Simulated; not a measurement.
# Monolayer SiS2 in a field along the normal: induced dipole (PBEsol)

A gate puts a field across monolayer SiS2. How large is the induced dipole, and what happens to the gap?

All values are computed: unnamed code, PBEsol, plane waves, no spin–orbit coupling; sawtooth field with a dipole correction, atoms held at their zero-field places, cell area 46.72 Å². The field is the one in the vacuum. Energy changes count from the zero-field run.

```
field (V/Å)  dipole (e·Å)  energy change (meV)  gap on the path (eV)
       0.05         0.058                 -1.4                  3.29
        0.1             ?                    ?                     ?
        0.2         0.232                -23.2                  3.27
        0.3         0.348                -52.2                  3.26
        0.4         0.464                -92.8                  3.25
```

**Fit.** A least-squares line through the shown values, as rounded, is dipole = 0.000 + 1.16 × field (V/Å); it misses them by 0.000 e·Å at most. The fit misses the rows by 0.000 e·Å on average, and their plain mean by 0.131 e·Å, so the fit does better. The slope is the electronic polarisability of the cell, α = 1.16 e·Å²/V. It also sets the energy, −αF²/2 for a sheet without a dipole of its own: -92.8 meV at 0.4 V/Å. From the weakest to the strongest field the gap on the path changes by -0.04 eV.

**The withheld row.** The prediction is 0.000 + 1.16 × (0.1) = 0.116 e·Å. The run gave dipole 0.116 e·Å, energy change -5.8 meV, gap on the path 3.28 eV. The miss in dipole is +0.000 e·Å, within the scatter of the fitted rows. The mean of the shown rows would have missed by -0.160 e·Å.

Ions don't move, so the lattice part of the screening is missing; semilocal functionals overestimate polarisabilities somewhat.

Wall times in the study that this comes from, which may hold more runs than are used here (SiS2, 12 atoms, cutoff 420 eV), all on 4 threads of Arm Neoverse V2, shared host:

| run | level | k-mesh | runs | wall time |
| --- | --- | --- | --- | --- |
| relaxation of atoms | PBEsol+D3(BJ) | 4×4×1 | 1 | 15 s |
| SCF, states at listed k-points and DOS | PBEsol | 4×6×1 | 1 | 33 s |
| SCF and bands | PBEsol | 4×6×1 | 5 | 73 to 76 s each |

[Logs are printed without paths, hosts, clocks, repeated set-up lines and the standing remarks that a program may print on its own settings, such as how far it seeks lower states.]
